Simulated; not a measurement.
# P_O (−1) in a 80-atom cell of Al2O3 (R-3c), part 2 of 2

One charge state (−1) of a substitutional impurity in Al2O3 (R-3c), run in a cell of 80 host atoms with 1 O taken out and 1 P put in.

Plane-wave PAW DFT, PBEsol, PBE and LDA; relaxation and single points of a defect supercell at fixed charge in a uniform background.

So far: The starting structure; Geometry, PBEsol.

### 3. Levels and charges at this geometry

Level of this step: plane-wave PAW DFT, PBEsol; single point of a charged defect supercell on the structure relaxed with PBEsol.

This run also reports how far each state near the gap is spread.

File qm1.point/input.yaml:

```yaml
crystal:
  checkpoint: "../qm1.relax.run"
  host: checkpoint
total_charge: -1
basis:
  ecutwfc: 420
  xc_grid: 2
hamiltonian:
  xc: pbesol
kpoints:
  mp_grid: { grid: [1, 1, 1], shift: [0.25, 0.25, 0.25] }
scf:
  occupations: { method: fixed }
  max_iter: 100
output:
  forces: true
  eigenvalues: true
  charged_corrections:
    epsilon: [3.3, 3.3, 3.26]
    static_epsilon: [9.72, 9.72, 11.81]
    defect_position: [0.625, 0.278073, 0.471927]
  eigenstates: { localisation: true }
  populations: true
  band_densities: [{ bands: [v1, v1] }, { bands: [c1, c1] }]
  write_density: true
  write_potential: true
  volumetric_format: npy
checkpoint:
  read: "../qm1.relax.run"
  write: "../qm1.point.run"
  compress: false
  write_wavefunctions: false
  write_every: 100000
```

On the command line:

```sh
$ dft run input.yaml --threads 2 --pin off --max-ram 3768MiB --backend cpu --events-out ev --progress --plain --runs-dir out
```

Numbers of over 12 decimals in the logs are rounded to 6 here.

Log:

```text
[...]
crystal.checkpoint: the structure is that of <dir>, a `relax` run, at its step 6: its result, under pbesol at a charge of -1 e; 80 atoms read, 0 with a starting moment; crystal.structure_sha256 for this input is
[...]
Crystal: 80 atoms, lattice volume = 684.980 Å³
Basis set: ecut = 420 eV, 13367 PW (Γ), exchange–correlation on 144×144×144 points (8 copies of the dense FFT grid, shifted against one another)
Bands: 272, of which v1, the nominal top of the filled ones, is band 192 counted from 1 (191 counted from 0)
Symmetry: 1 space group operations
[...]
k-points: 1
[...]
SCF iter   1: F=—  HF=-43990.798431 eV  |F-HF|=—  |Δ(HF+E_count)|=         —  Δρ=1.03e-6  dr2=5.38e-9  ethr=4.42e-12  ⟨swp⟩=3.0  Hψ=642  notcnv=0
[...]
SCF iter   2: F=-43990.798431 eV  HF=-43990.798431 eV  |F-HF|=1.46e-11  |Δ(HF+E_count)|=  2.47e-10  Δρ=4.88e-7  dr2=1.50e-9  ethr=1.40e-12  ⟨swp⟩=7.0  Hψ=1178  notcnv=0
SCF 1 converged in 2 iterations: F = -43990.798431 eV  dr2 = 1.50e-9
[...]
SCF converged after 2 iterations
Free energy (F): -43990.798431 eV
[...]
Internal energy: -43990.798431 eV  (E = F + TS)
E sigma→0 (E₀):  -43990.798431 eV
Fermi energy:    10.730450 eV
[...]
--- Forces (eV/Å), atoms counted from 1 ---
  atom   1  Al    -0.00018204     0.00402532    -0.00001700
  atom   2  Al    -0.01125135     0.00209460    -0.00159713
  [... 13 atoms left out ...]
  atom  16  O     -0.00106927    -0.00434933    -0.00342422
  [... 1 atom left out ...]
  atom  18  O     -0.00629953    -0.00488041    -0.00754921
  [... 22 atoms left out ...]
  atom  41  Al     0.00301108     0.01188292     0.00846482
  [... 7 atoms left out ...]
  atom  49  P     -0.00336035     0.00333488    -0.00325888
  [... 3 atoms left out ...]
  atom  53  Al    -0.00058776     0.00402364    -0.00484082
  atom  54  Al    -0.00026182     0.00360820     0.00659586
  [... 2 atoms left out ...]
  atom  57  O      0.00126547    -0.00613668     0.00391527
  atom  58  O      0.00956452     0.00366383     0.00636579
  [... 21 atoms left out ...]
  atom  80  O      0.00235150    -0.00318014     0.00180459
  max |Σ_I F_I| component: 6.47e-6 eV/Å
[...]
F Makov-Payne    = n/a  (the rows are of the electrons' constant alone; dft place-levels tells what screens the charge)
[...]
--- Band table (eV) ---
[...]
--- Löwdin populations: 80 sites ---
  site symbol       q [e]
     0     Al      1.7388
     1     Al      1.9162
  [... 13 atoms left out ...]
    15      O      6.7934
  [... 1 atom left out ...]
    17      O      6.7931
  [... 22 atoms left out ...]
    40     Al      1.9161
  [... 7 atoms left out ...]
    48      P      5.5638
  [... 3 atoms left out ...]
    52     Al      1.8810
    53     Al      1.8811
  [... 2 atoms left out ...]
    56      O      6.7834
    57      O      6.7931
  [... 21 atoms left out ...]
    79      O      6.7934
  spilling = 0.008289 (of n_electrons = 384.000000)
--- Band densities, each state counted as filled ---
  window                                       electrons  max residual (eV)  cut levels
  bands: [v1, v1]                               2.000000             1.1e-9           0
  bands: [c1, c1]                               2.000000             1.6e-5           0
```

Run time: 19 s. Hardware: 2 threads of Arm Neoverse V2, shared host; peak memory 1.2 GiB.

From eigenstates.tsv, first k-point; energies on the run's zero. The participation number counts the atoms that a state is spread over, of 80; bands count from 0.

```tsv
spin	band	energy (eV)	occupation	participation	largest share on	share
both	186	7.544	2.00	44.8	O39	0.04
both	187	7.564	2.00	23.3	O58	0.11
both	188	7.634	2.00	19.5	O80	0.13
both	189	9.643	2.00	5.4	P49	0.39
both	190	10.133	2.00	4.9	P49	0.42
both	191	10.730	2.00	3.7	P49	0.51
both	192	14.134	0.00	78.1	O38	0.02
both	193	15.555	0.00	77.0	O38	0.02
both	194	16.194	0.00	26.1	P49	0.11
both	195	16.292	0.00	31.0	P49	0.10
both	196	16.388	0.00	52.6	P49	0.06
```

Under PBEsol at one point at (¼, ¼, ¼), the highest filled state is spread over 4 of 80 atoms, and the lowest empty one, 3.40 eV above it, is spread over 78 of 80 atoms.

Löwdin populations of the atoms near the centre, and their excess over far atoms of the same element, which can also hold differences between inequivalent host sites (the log counts sites from 0):

```tsv
atom	distance from the centre (Å)	electrons	excess
P49	0.13	5.564	-
Al54	2.06	1.881	0.141
Al53	2.08	1.881	0.141
Al41	2.15	1.916	0.176
Al2	2.15	1.916	0.176
O16	2.64	6.793	0.007
O80	2.64	6.793	0.007
O58	2.75	6.793	0.007
```

Smooth density of the highest filled band in the bc plane at fractional x = 0.625, through the centre, with atoms of Al and P and O within 0.45 Å of it.

Values in Å⁻³, 13 rows by 16 columns, each cell a mean:
```
0.00 0.00 0.00 0.00 0.00 0.00 0.00 0.00 0.00 0.00 0.00 0.00 0.00 0.00 0.00 0.00
0.00 0.00 0.00 0.00 0.00 0.00 0.00 0.00 0.00 0.00 0.00 0.00 0.00 0.00 0.00 0.00
0.00 0.00 0.00 0.00 0.00 0.00 0.00 0.00 0.00 0.00 0.00 0.00 0.00 0.00 0.00 0.00
0.00 0.00 0.00 0.00 0.00 0.00 0.00 0.00 0.00 0.00 0.00 0.00 0.00 0.00 0.00 0.00
0.00 0.00 0.01 0.05 0.05 0.01 0.00 0.00 0.00 0.00 0.00 0.00 0.00 0.00 0.00 0.00
0.00 0.02 0.03 0.06 0.22 0.12 0.02 0.00 0.00 0.00 0.00 0.00 0.00 0.00 0.00 0.00
0.00 0.02 0.14 0.19 0.12 0.27 0.11 0.01 0.00 0.00 0.00 0.00 0.00 0.00 0.00 0.00
0.00 0.01 0.04 0.21 0.24 0.06 0.08 0.02 0.00 0.00 0.00 0.00 0.00 0.00 0.00 0.00
0.00 0.00 0.00 0.02 0.09 0.07 0.01 0.01 0.00 0.00 0.00 0.00 0.00 0.00 0.00 0.00
0.00 0.00 0.00 0.00 0.00 0.01 0.00 0.00 0.00 0.00 0.00 0.00 0.00 0.00 0.00 0.00
0.00 0.00 0.00 0.00 0.00 0.00 0.00 0.00 0.00 0.00 0.00 0.00 0.00 0.00 0.00 0.00
0.00 0.00 0.00 0.00 0.00 0.00 0.00 0.00 0.00 0.00 0.00 0.00 0.00 0.00 0.00 0.00
0.00 0.00 0.00 0.00 0.00 0.00 0.00 0.00 0.00 0.00 0.00 0.00 0.00 0.00 0.00 0.00
```
Columns run along b (10.3 Å), rows up along c (10.3 Å). Atoms in or near the plane, at fractional coordinates: Al at (0.07, 0.08), Al at (0.18, 0.18), P at (0.29, 0.46), O at (0.28, 0.97), Al at (0.57, 0.07), Al at (0.68, 0.18), O at (0.78, 0.47), Al at (0.57, 0.57), Al at (0.67, 0.68), O at (0.78, 0.97).

Smooth density of the lowest empty band in the bc plane at fractional x = 0.625, through the centre, with atoms of Al and P and O within 0.45 Å of it.

Ten steps, logarithmic in the rise over the least value, from '_' (0.01 × 1e-2 Å⁻³) to '@' (3.79 × 1e-2 Å⁻³), each cell a mean:
```
::----====::++@@@@%%--::----::::--==++==--##@@@@++::--==--
......--====::++%%##==..----......::====----**##++..::----
::......--====::::--..::====--..::..::====--::--::..--==--
----::::--==++==--::--========--::..::========--::----====
========++++++==----==================++++++==----========
======++++++++==--::::--==============++++++--::::--======
----============::....::--==----============--......--====
==--------------::......--==========++========::....::====
====--::::::::::::....::==++++++++++++++========::..::==++
====--::__..----::....--==++++++++++++==----======--==++++
++==--::::::==++++--..::==++**++==++++--..----::====++++++
++==--::--==++++++++--..--==++++======--==##%%**::--==++++
--::::::::==++==::====::..::--==========--##@@@@**::--==--
..........::==++==--==--..__..::::::--==--==##%%**::::--::
::......::::::--======--..__........::------::--::..--==--
--::::----==--....::::::____..::------======--------======
========++++++--::__________..--==++++++++==------========
--====++++++**++--..........::--==++++++++++--..::--======
----==++++++++++==::..::--------==++++++====--......--====
======++++++======::..::====++====++++++======::......--==
====++++++++++====--::::==++++++++++++++========::..::--==
======++====--======----==++++++++++++==----======--====++
++========..--==------====++++++======--..------======++++
++========::**%%%%==::--==============----##%%**::--====++
```
Columns run along b (10.3 Å), rows up along c (10.3 Å). Atoms in or near the plane, at fractional coordinates: Al at (0.07, 0.08), Al at (0.18, 0.18), P at (0.29, 0.46), O at (0.28, 0.97), Al at (0.57, 0.07), Al at (0.68, 0.18), O at (0.78, 0.47), Al at (0.57, 0.57), Al at (0.67, 0.68), O at (0.78, 0.97).

Valence density in the bc plane at fractional x = 0.625, through the centre, with atoms of Al and P and O within 0.45 Å of it. It is the smooth field of the valence electrons, not physical close to the nuclei.

Ten steps, logarithmic in the rise over the least value, from '0' (0.1 e/Å³) to '9' (6.8 e/Å³), each cell a mean:
```
44322479985201344322589974102
45532247886311355431258985202
24442113455310245531024564200
12332100122210023432000222100
01222111111000012222111100000
11111123332100112211123321000
12221013454311122210024443111
22222112355432222221013454321
12222332233432222222112344321
01223444322222101223333222221
10134455542111100124566410011
32124554453201221124689741012
44323454134311234323589974113
45432344334431234431358875212
34542123445431124432124554201
13332101234431012332100222100
01222111112221001222111110000
12221112221000011111123321000
22221013343200112210024553211
22222002344321122221013455322
22222211234332122222112344432
01122343222222101123333222221
10013566531011100024566410011
32113589863001222124689741002
```
Columns run along b (10.3 Å), rows up along c (10.3 Å). Atoms in or near the plane, at fractional coordinates: Al at (0.07, 0.08), Al at (0.18, 0.18), P at (0.29, 0.46), O at (0.28, 0.97), Al at (0.57, 0.07), Al at (0.68, 0.18), O at (0.78, 0.47), Al at (0.57, 0.57), Al at (0.67, 0.68), O at (0.78, 0.97).

### 4. Single point, PBE

PBE on the same structure is run to see how far the result rests on the functional, though not on the errors that semilocal functionals share.

File qm1.pbe/input.yaml:

```yaml
crystal:
  checkpoint: "../qm1.relax.run"
  host: checkpoint
total_charge: -1
basis:
  ecutwfc: 420
  xc_grid: 2
hamiltonian:
  xc: pbe
kpoints:
  mp_grid: { grid: [1, 1, 1], shift: [0.25, 0.25, 0.25] }
scf:
  occupations: { method: fermi_dirac, width: 0.01 }
  max_iter: 100
output:
  forces: true
  eigenvalues: true
  charged_corrections:
    epsilon: [3.3, 3.3, 3.26]
    static_epsilon: [9.72, 9.72, 11.81]
    defect_position: [0.625, 0.278073, 0.471927]
checkpoint:
  read: "../qm1.relax.run"
  write: "../qm1.pbe.run"
  compress: false
  write_wavefunctions: false
  write_every: 100000
```

Log:

```text
[...]
Warning: checkpoint.read: hamiltonian.xc differs: saved pbesol, current pbe; the SCF iterates under this deck's functional from the saved state
[...]
Crystal: 80 atoms, lattice volume = 684.980 Å³
Basis set: ecut = 420 eV, 13367 PW (Γ), exchange–correlation on 144×144×144 points (8 copies of the dense FFT grid, shifted against one another)
Bands: 272, of which v1, the nominal top of the filled ones, is band 192 counted from 1 (191 counted from 0)
Symmetry: 1 space group operations
[...]
k-points: 1
[...]
SCF iter   8: F=-44725.270212 eV  HF=-44725.270212 eV  |F-HF|=1.21e-8  |Δ(HF+E_count)|=   7.29e-9  Δρ=2.61e-6  dr2=3.62e-8  ethr=2.60e-11  ⟨swp⟩=5.0  Hψ=1016  notcnv=0
SCF 1 converged in 8 iterations: F = -44725.270212 eV  dr2 = 3.62e-8
[...]
SCF converged after 8 iterations
Free energy (F): -44725.270212 eV
[...]
Internal energy: -44725.270212 eV  (E = F + TS)
E sigma→0 (E₀):  -44725.270212 eV
Fermi energy:    12.591773 eV
[...]
--- Forces (eV/Å), atoms counted from 1 ---
  atom   1  Al     0.00244217     0.00340204    -0.01556641
  atom   2  Al     0.05165374     0.00061211     0.04498634
  [... 13 atoms left out ...]
  atom  16  O     -0.02622100    -0.02263074     0.00121245
  [... 1 atom left out ...]
  atom  18  O      0.02510987    -0.04299905     0.01446847
  [... 22 atoms left out ...]
  atom  41  Al    -0.02719733    -0.04337589    -0.03798231
  [... 7 atoms left out ...]
  atom  49  P      0.00129481    -0.00451481    -0.00341209
  [... 3 atoms left out ...]
  atom  53  Al    -0.02256668     0.05199551     0.02430713
  atom  54  Al    -0.03080764     0.04665363    -0.02252335
  [... 2 atoms left out ...]
  atom  57  O      0.02894936     0.05446138    -0.01131387
  atom  58  O      0.02688061    -0.04246215    -0.01569458
  [... 21 atoms left out ...]
  atom  80  O      0.03068536     0.00945152    -0.00291570
  max |Σ_I F_I| component: 7.71e-6 eV/Å
[...]
--- Band table (eV) ---
[...]
```

Run time: 30 s. Hardware: 2 threads; peak memory 1.3 GiB.

Under PBE at one point at (¼, ¼, ¼) the largest force component on this structure is 0.08 eV/Å. Filled and empty levels lie 3.51 eV apart, against 3.40 eV under PBEsol at the same k-points.

### 5. Levels and charges at this geometry, LDA

LDA on the same structure is run to see how far the result rests on the functional, though not on the errors that semilocal functionals share. This run also reports how far each state near the gap is spread.

qm1.lda/input.yaml, as its differences from qm1.pbe/input.yaml of step 4:

```diff
@@ -8,3 +8,3 @@
 hamiltonian:
-  xc: pbe
+  xc: lda
 kpoints:
@@ -21,5 +21,10 @@
     defect_position: [0.625, 0.278073, 0.471927]
+  eigenstates: { localisation: true }
+  populations: true
+  band_densities: [{ bands: [v1, v1] }, { bands: [c1, c1] }]
+  write_density: true
+  write_potential: true
+  volumetric_format: npy
 checkpoint:
-  read: "../qm1.relax.run"
-  write: "../qm1.pbe.run"
+  write: "../qm1.lda.run"
   compress: false
```

Log:

```text
[...]
Crystal: 80 atoms, lattice volume = 684.980 Å³
Basis set: ecut = 420 eV, 13367 PW (Γ), exchange–correlation on 144×144×144 points (8 copies of the dense FFT grid, shifted against one another)
Bands: 272, of which v1, the nominal top of the filled ones, is band 192 counted from 1 (191 counted from 0)
Symmetry: 1 space group operations
[...]
k-points: 1
[...]
SCF iter   1: F=—  HF=-43351.420401 eV  |F-HF|=—  |Δ(HF+E_count)|=         —  Δρ=2.23e-2  dr2=3.06e0  ethr=1.77e-3  ⟨swp⟩=7.0  Hψ=1318  notcnv=0  defer=42
[...]
SCF iter   9: F=-43350.459624 eV  HF=-43350.459624 eV  |F-HF|=5.11e-9  |Δ(HF+E_count)|=   2.79e-8  Δρ=1.19e-6  dr2=8.26e-9  ethr=2.60e-11  ⟨swp⟩=8.0  Hψ=1372  notcnv=0
SCF 1 converged in 9 iterations: F = -43350.459624 eV  dr2 = 8.26e-9
[...]
SCF converged after 9 iterations
Free energy (F): -43350.459624 eV
[...]
atom  58  O      0.05658322     0.02317714     0.08886949
  [... 21 atoms left out ...]
  atom  80  O      0.04783329    -0.00898120     0.03220337
  max |Σ_I F_I| component: 1.04e-5 eV/Å
[...]
--- Band table (eV) ---
[...]
--- Löwdin populations: 80 sites ---
  site symbol       q [e]
     0     Al      1.7529
     1     Al      1.9265
  [... 13 atoms left out ...]
    15      O      6.7846
  [... 1 atom left out ...]
    17      O      6.7844
  [... 22 atoms left out ...]
    40     Al      1.9264
  [... 7 atoms left out ...]
    48      P      5.5582
  [... 3 atoms left out ...]
    52     Al      1.8936
    53     Al      1.8936
  [... 2 atoms left out ...]
    56      O      6.7746
    57      O      6.7844
  [... 21 atoms left out ...]
    79      O      6.7847
  spilling = 0.008278 (of n_electrons = 384.000000)
--- Band densities, each state counted as filled ---
  window                                       electrons  max residual (eV)  cut levels
  bands: [v1, v1]                               2.000000             1.6e-9           0
  bands: [c1, c1]                               2.000000             2.2e-4           0
[key lines of the parts left out:]
Fermi energy:    12.240612 eV
```

Run time: 36 s. Hardware: 2 threads; peak memory 1.2 GiB.

Under LDA at one point at (¼, ¼, ¼) the largest force component on this structure is 0.09 eV/Å.

Under LDA at one point at (¼, ¼, ¼), the highest filled state is spread over 4 of 80 atoms, and the lowest empty one, 3.38 eV above it, is spread over 78 of 80 atoms.

Smooth density of the highest filled band in the bc plane at fractional x = 0.625, through the centre, with atoms of Al and P and O within 0.45 Å of it.

Values in Å⁻³, 13 rows by 16 columns, each cell a mean:
```
0.00 0.00 0.00 0.00 0.00 0.00 0.00 0.00 0.00 0.00 0.00 0.00 0.00 0.00 0.00 0.00
0.00 0.00 0.00 0.00 0.00 0.00 0.00 0.00 0.00 0.00 0.00 0.00 0.00 0.00 0.00 0.00
0.00 0.00 0.00 0.00 0.00 0.00 0.00 0.00 0.00 0.00 0.00 0.00 0.00 0.00 0.00 0.00
0.00 0.00 0.00 0.00 0.00 0.00 0.00 0.00 0.00 0.00 0.00 0.00 0.00 0.00 0.00 0.00
0.00 0.00 0.01 0.05 0.05 0.01 0.00 0.00 0.00 0.00 0.00 0.00 0.00 0.00 0.00 0.00
0.00 0.02 0.04 0.06 0.22 0.12 0.02 0.00 0.00 0.00 0.00 0.00 0.00 0.00 0.00 0.00
0.00 0.02 0.14 0.19 0.12 0.27 0.11 0.01 0.00 0.00 0.00 0.00 0.00 0.00 0.00 0.00
0.00 0.01 0.04 0.21 0.24 0.06 0.08 0.02 0.00 0.00 0.00 0.00 0.00 0.00 0.00 0.00
0.00 0.00 0.00 0.02 0.08 0.07 0.01 0.01 0.00 0.00 0.00 0.00 0.00 0.00 0.00 0.00
0.00 0.00 0.00 0.00 0.00 0.01 0.00 0.00 0.00 0.00 0.00 0.00 0.00 0.00 0.00 0.00
0.00 0.00 0.00 0.00 0.00 0.00 0.00 0.00 0.00 0.00 0.00 0.00 0.00 0.00 0.00 0.00
0.00 0.00 0.00 0.00 0.00 0.00 0.00 0.00 0.00 0.00 0.00 0.00 0.00 0.00 0.00 0.00
0.00 0.00 0.00 0.00 0.00 0.00 0.00 0.00 0.00 0.00 0.00 0.00 0.00 0.00 0.00 0.00
```
Columns run along b (10.3 Å), rows up along c (10.3 Å). Atoms in or near the plane, at fractional coordinates: Al at (0.07, 0.08), Al at (0.18, 0.18), P at (0.29, 0.46), O at (0.28, 0.97), Al at (0.57, 0.07), Al at (0.68, 0.18), O at (0.78, 0.47), Al at (0.57, 0.57), Al at (0.67, 0.68), O at (0.78, 0.97).

From the caveats of place-levels on the PBEsol run of this state at one point at (¼, ¼, ¼), each cut to its opening words:

- charge −1: how wide its charge is, is not read beside other atoms or cores, and a band state would take no correction
- charge −1: its displacements don't fall off away from the defect: farther atoms stand 0.019 Å off the host's places

### 6. Outcome

```json
{
  "charge": "−1",
  "total moment": "none, the run has no spin polarisation",
  "energy gained in the first finished relaxation of this state as set up": "8.67 eV, from the randomly displaced start",
  "largest displacement from the ideal sites (PBEsol)": "0.29 Å",
  "neighbours of P49 (PBEsol)": "Al 2.09, Al 2.09, Al 2.17, Al 2.17, O 2.75, O 2.75, O 2.79, O 2.79, O 2.79, O 2.79 Å",
  "correction by place-levels, image charge and alignment (PBEsol)": "0.08 eV",
  "move of P49 off its site": "0.13 Å",
  "highest filled state at the first k-point (PBEsol, one point at (¼, ¼, ¼))": "spread over 4 of 80 atoms",
  "lowest empty state at the first k-point (PBEsol, one point at (¼, ¼, ¼))": "3.40 eV above it, spread over 78 of 80 atoms",
  "highest filled state at the first k-point (LDA, one point at (¼, ¼, ¼))": "spread over 4 of 80 atoms",
  "lowest empty state at the first k-point (LDA, one point at (¼, ¼, ¼))": "3.38 eV above it, spread over 78 of 80 atoms"
}
```

At charge −1 the cell relaxes by 8.67 eV from its start (a figure that depends in part on that start) in its first finished relaxation; after the last one (PBEsol) atoms stand up to 0.29 Å from the ideal sites; at the first k-point (PBEsol, one point at (¼, ¼, ¼)) the highest filled state is spread over 4 of 80 atoms and the lowest empty one lies 3.40 eV above it. place-levels (PBEsol) holds charge −1 at 0 μB, and puts (0/−1) at 3.29 eV above the valence top, with a gap of 6.03 eV. The energy fell by 8.673 eV from the randomly displaced start; against the sites as typed, Al41 ends farthest off, by 0.29 Å, once the mean shift is taken out. What this leaves open (PBEsol results): one k-point off the zone centre stands for the whole zone; PBEsol makes the gap too small and tends to spread out bound carriers.

[Logs are printed without paths, hosts, clocks, repeated set-up lines and the standing remarks that a program may print on its own settings, such as how far it seeks lower states.]

[Hosts, paths, dates, database ids (printed as entryN), source tags and the programs' standing remarks are cut or masked in the printed files.]

[A defect's name tells the site on which it was built; relaxed atoms can leave that site.]

[For some hosts the program warned that the k-mesh of the response run may be too coarse for force constants and the static dielectric constant; such warnings are not shown here.]
